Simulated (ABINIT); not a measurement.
## CsBr (Pm-3m): G0W0 with ABINIT, start to end

How does a plane-wave GW calculation on CsBr (Pm-3m) run from the first input to the gap?

Method: PBE and many-body steps on it, plane waves, in ABINIT 10.8.3.

Most raw output is cut from this account.

The database entry behind the starting cell differs from later determinations by our own check (0.1 to 0.3 % short, probably kX units), so it need not match the best structure at ambient conditions.

## (1) Starting point

The structure is cubic, space group Pm-3m (No. 221). The conventional cell has a = 4.286 Å, b = 4.286 Å, c = 4.286 Å, α = 90.00°, β = 90.00°, γ = 90.00°. Nearest to Cs lie 8 Br at 3.71 Å. Br has 8 Cs at 3.71 Å nearest. Farther neighbours and most contacts between anions are not listed.

The cell and positions come from the Crystallography Open Database and are kept as given unless a step says otherwise. Spin-orbit coupling is left out unless a step names it.

## (2) Ground state

This step: ABINIT 10.8.3; DFT, PBE, plane waves, norm-conserving pseudopotentials.

The ground-state density comes first.

run.abi

```
acell 3*1.0 Angstrom
rprim 
  4.286000000000 0.000000000000 0.000000000000
  0.000000000000 4.286000000000 0.000000000000
  0.000000000000 0.000000000000 4.286000000000
ntypat 2
znucl 55 35
natom 2
typat 1 2
xred 
  0.000000000000 0.000000000000 0.000000000000
  0.500000000000 0.500000000000 0.500000000000
pp_dirpath "pseudos"
pseudos "Cs.upf, Br.upf"
ecut 19
ngkpt 6 6 6
nshiftk 1
shiftk 0 0 0
kptopt 1
chksymbreak 0
nband 13
occopt 1
tolvrs 1e-10
nstep 60
prtwf 0
optforces 0
optstress 0
indata_prefix "in"
outdata_prefix "out"
tmpdata_prefix "tmp"
```

Run with:

```
> OMP_NUM_THREADS=1 mpirun -n 4 abinit run.abi > log
```

The job ended after 8.2 s (4 MPI ranks of Arm Neoverse N1, shared host; peak memory 0.26 GiB).

Numbers from this step:

* total energy: -1067.7480 eV
* gap: 4.527 eV
* k of the valence top: 0, 0, 0
* k of the conduction bottom: 0, 0, 0
* least direct gap: 4.527 eV

The gap is direct, at Γ.

## (3) Bands along the symmetry lines

Levels along a band path, at the cheap level, show where the edges lie and whether the meshes to come will hold them.

run.abi

```
acell 3*1.0 Angstrom
rprim 
  4.286000000000 0.000000000000 0.000000000000
  0.000000000000 4.286000000000 0.000000000000
  0.000000000000 0.000000000000 4.286000000000
ntypat 2
znucl 55 35
natom 2
typat 1 2
xred 
  0.000000000000 0.000000000000 0.000000000000
  0.500000000000 0.500000000000 0.500000000000
pp_dirpath "pseudos"
pseudos "Cs.upf, Br.upf"
ecut 19
iscf -2
irdden 1
kptopt 0
nkpt 50
kpt 
  0.00000000 0.00000000 0.00000000
  0.00000000 0.06250000 0.00000000
  0.00000000 0.12500000 0.00000000
  0.00000000 0.18750000 0.00000000
  0.00000000 0.25000000 0.00000000
  0.00000000 0.31250000 0.00000000
  0.00000000 0.37500000 0.00000000
  0.00000000 0.43750000 0.00000000
  0.00000000 0.50000000 0.00000000
  0.06250000 0.50000000 0.00000000
  0.12500000 0.50000000 0.00000000
  0.18750000 0.50000000 0.00000000
  0.25000000 0.50000000 0.00000000
  0.31250000 0.50000000 0.00000000
  0.37500000 0.50000000 0.00000000
  0.43750000 0.50000000 0.00000000
  0.50000000 0.50000000 0.00000000
  0.43750000 0.43750000 0.00000000
  0.37500000 0.37500000 0.00000000
  0.31250000 0.31250000 0.00000000
  0.25000000 0.25000000 0.00000000
  0.18750000 0.18750000 0.00000000
  0.12500000 0.12500000 0.00000000
  0.06250000 0.06250000 0.00000000
  0.00000000 0.00000000 0.00000000
  0.06250000 0.06250000 0.06250000
  0.12500000 0.12500000 0.12500000
  0.18750000 0.18750000 0.18750000
  0.25000000 0.25000000 0.25000000
  0.31250000 0.31250000 0.31250000
  0.37500000 0.37500000 0.37500000
  0.43750000 0.43750000 0.43750000
  0.50000000 0.50000000 0.50000000
  0.43750000 0.50000000 0.43750000
  0.37500000 0.50000000 0.37500000
  0.31250000 0.50000000 0.31250000
  0.25000000 0.50000000 0.25000000
  0.18750000 0.50000000 0.18750000
  0.12500000 0.50000000 0.12500000
  0.06250000 0.50000000 0.06250000
  0.00000000 0.50000000 0.00000000
  0.50000000 0.50000000 0.50000000
  0.50000000 0.50000000 0.43750000
  0.50000000 0.50000000 0.37500000
  0.50000000 0.50000000 0.31250000
  0.50000000 0.50000000 0.25000000
  0.50000000 0.50000000 0.18750000
  0.50000000 0.50000000 0.12500000
  0.50000000 0.50000000 0.06250000
  0.50000000 0.50000000 0.00000000
istwfk *1
nband 15
nbdbuf 2
tolwfr 1e-08
nstep 40
prtwf 0
prtvol 0
indata_prefix "in"
outdata_prefix "out"
tmpdata_prefix "tmp"
```

Elapsed: 12 s, on 4 MPI ranks; peak memory 0.26 GiB; 47 s of CPU time.

Numbers from this step:

```
gap                        : 4.527 eV
k of the valence top       : 0, 0, 0
k of the conduction bottom : 0, 0, 0
least direct gap           : 4.527 eV
```

The gap is 4.527 eV, as in the run before at this level.

The electronic bands at the labelled points (eV, zero at the top of the highest filled band; v1 is the highest filled band, c1 the lowest empty one):

```tsv
point	v4	v3	v2	v1	c1	c2	c3	c4
Γ	-6.36	0.00	0.00	0.00	4.53	4.93	4.93	9.15
halfway	-6.31	-0.75	-0.10	-0.10	5.31	5.83	6.18	8.89
X	-6.25	-1.32	-0.21	-0.21	5.94	7.32	7.78	8.19
halfway	-6.22	-0.93	-0.42	-0.11	5.86	6.31	7.92	7.94
M	-6.19	-0.57	-0.57	0.00	5.28	5.52	7.25	7.25
halfway	-6.26	-0.78	-0.34	-0.10	5.78	6.14	6.97	7.98
Γ	-6.36	0.00	0.00	0.00	4.53	4.93	4.93	9.15
halfway	-6.53	-0.54	-0.54	-0.54	6.94	7.04	7.04	7.55
R	-6.76	-1.17	-1.17	-1.17	8.34	8.34	8.34	9.17
halfway	-6.52	-0.88	-0.73	-0.32	6.57	6.80	7.13	8.05
X	-6.25	-1.32	-0.21	-0.21	5.94	7.32	7.78	8.19
jump to R	-6.76	-1.17	-1.17	-1.17	8.34	8.34	8.34	9.17
halfway	-6.49	-0.88	-0.88	-0.66	6.72	6.88	7.59	7.59
M	-6.19	-0.57	-0.57	0.00	5.28	5.52	7.25	7.25
```

## (4) Empty states on the mesh, 2×2×2 mesh, 68 bands

The sums over transitions need many empty states on a uniform mesh; this step solves for them.

run.abi

```
acell 3*1.0 Angstrom
rprim 
  4.286000000000 0.000000000000 0.000000000000
  0.000000000000 4.286000000000 0.000000000000
  0.000000000000 0.000000000000 4.286000000000
ntypat 2
znucl 55 35
natom 2
typat 1 2
xred 
  0.000000000000 0.000000000000 0.000000000000
  0.500000000000 0.500000000000 0.500000000000
pp_dirpath "pseudos"
pseudos "Cs.upf, Br.upf"
ecut 19
ngkpt 2 2 2
nshiftk 1
shiftk 0 0 0
kptopt 1
chksymbreak 0
irdden 1
istwfk *1
nband 68
prtvol 0
optdriver 6
gwr_task "HDIAGO"
paral_kgb 0
occopt 1
indata_prefix "in"
outdata_prefix "out"
tmpdata_prefix "tmp"
```

It took 16 s on 4 MPI ranks; peak memory 1.2 GiB.

Numbers from this step:

| Property | Result |
| --- | --- |
| gap | 4.527 eV |
| k of the valence top | 0, 0, 0 |
| k of the conduction bottom | 0, 0, 0 |
| least direct gap | 4.527 eV |
| k points computed | 4 |
| lowest point of the top converged band, above the valence top | 37.75 eV |

On this mesh the gap is 4.527 eV.

## (5) Screening, 2×2×2 mesh, 60 bands, screening to 106.1 eV

The RPA dielectric matrix is built and inverted for each q.

This step: RPA screening on PBE, plane waves, norm-conserving pseudopotentials.

Edit run.abi of step 4 so:

```diff
@@ -20,10 +20,11 @@
 chksymbreak 0
-irdden 1
 istwfk *1
-nband 68
-prtvol 0
-optdriver 6
-gwr_task "HDIAGO"
-paral_kgb 0
 occopt 1
+irdwfk 1
+optdriver 3
+nband 60
+ecuteps 3.9
+inclvkb 2
+awtr 1
+symchi 1
 indata_prefix "in"
```

Wall time 5.2 s (4 MPI ranks); peak memory 0.19 GiB; 20 s of CPU time.

This step gave:

```yaml
eps_infinity_with_local_fields_on_this_mesh_along_the_program_s_q_direction: 3.469
the_same_without_local_fields: 4.070
plasma_frequency: 16.74 eV
plane_waves_in_the_screening_matrix: 179
```

Local fields lower ε∞ by 15 %. On a Γ-centred mesh this coarse the value itself is usually too large, while a short band sum pulls it down.

## (6) Self-energy, 2×2×2 mesh, 60 bands, screening to 106.1 eV

The self-energy is evaluated for the states that the input lists, and the levels follow from it, in one-shot runs by the linearised quasiparticle equation.

This step: G0W0 on PBE, plane waves, norm-conserving pseudopotentials.

Edit run.abi of step 5 so:

```diff
@@ -23,8 +23,15 @@
 irdwfk 1
-optdriver 3
+optdriver 4
 nband 60
+gwcalctyp 0
+ecutsigx 19
+symsigma 1
+nkptgw 1
+kptgw 
+  0.0000000000 0.0000000000 0.0000000000
+bdgw 
+  6 11
 ecuteps 3.9
-inclvkb 2
-awtr 1
-symchi 1
+irdscr 1
+ppmodel 1
 indata_prefix "in"
```

Run time: 4.6 s. Hardware: 4 MPI ranks; peak memory 0.19 GiB.

This step gave:

| Item | Value |
| --- | --- |
| G0W0 gap on the points computed | 6.233 eV |
| starting gap on the mesh | 4.527 eV |
| k of the valence top | 0, 0, 0 |
| k of the conduction bottom | 0, 0, 0 |
| Z at the valence top | 0.817 |
| Z at the conduction bottom | 0.85 |
| least direct G0W0 gap on the computed points | 6.233 eV |

The gap on the mesh goes from 4.53 eV to 6.23 eV, a correction of +1.71 eV.

Limits: finite bands, cutoff and mesh; no spin-orbit coupling; coarse k mesh. v1 is the top filled band, c1 the lowest empty one. Levels before and after the correction, in eV, zero at the valence-band top of each column:

```tsv
	conduction bottom	valence top
Kohn-Sham	4.53	0.00
G0W0	6.23	0.00
```

```tsv
	level	energy (eV)
Kohn-Sham	Γ v3-v1	0.000
Kohn-Sham	Γ c1	4.527
Kohn-Sham	Γ c2-c3	4.929
G0W0	Γ v3-v1	0.000
G0W0	Γ c1	6.233
G0W0	Γ c2-c3	6.690
```

## (7) Where the time went

Times are wall times on 4 MPI ranks of Arm Neoverse N1, shared host, good to a factor of about two.

```tsv
step	time	share	memory (GiB)
ground state	8.2 s	18 %	0.26
bands along the symmetry lines	12 s	26 %	0.26
empty states on the mesh	16 s	35 %	1.2
screening	5.2 s	11 %	0.19
self-energy	4.6 s	10 %	0.19
```

## (8) Outcome

| Item | Value |
| --- | --- |
| PBE gap | 4.53 eV, direct |
| G0W0 gap on the mesh | 6.23 eV |
| GW settings | 2×2×2 mesh, 60 bands, screening to 106.1 eV, Godby-Needs plasmon pole |
| known limits | not at the basis limit; no spin-orbit coupling; coarse k mesh |

In words: G0W0 moves the gap on the mesh from 4.53 eV to 6.23 eV (+1.71 eV), with Z of 0.82 and 0.85 at the edges. Local fields lower the RPA ε∞ on this mesh from 4.07 to 3.47; a Γ-centred mesh this coarse tends to raise both, most where the direct gap is narrow, while a short band sum lowers them. Only 1 of the mesh's irreducible points was corrected, so a valley elsewhere could overtake. Bands and cutoff are finite, so the gap is not at the basis limit. The miss can reach some tenths of an eV and take either sign; the mesh is an error of its own. In the G0W0 run levels were corrected at 1 k point alone, so a gap called «on the mesh» is the least over those, and an edge elsewhere would be missed. The 2×2×2 mesh is coarse for this cell, which bears on the long-range parts of exchange and screening. The many-body steps are scalar-relativistic: spin-orbit coupling is not in them.

[Paths, hosts, dates, memory and timing lines, banners, echoed tables and standing remarks are left out of the program output.]

[Logs are printed without paths, hosts, clocks, repeated set-up lines and the standing remarks that a program may print on its own settings, such as how far it seeks lower states.]

[Runs of the session that timed out or met a known fault of the program may be left out.]

[Hosts, paths, dates, database ids (printed as entryN), source tags and the programs' standing remarks are cut or masked in the printed files.]

[G0W0 gaps are taken among the corrected bands and points alone; a level outside them can change the order at an edge.]

[Where the unnamed code stands beside ABINIT at settings called matched, ABINIT's density can come from a denser mesh and the files from another edition; pairs whose starting gaps differed by over 0.03 eV were left out, so agreement reads better than it is.]
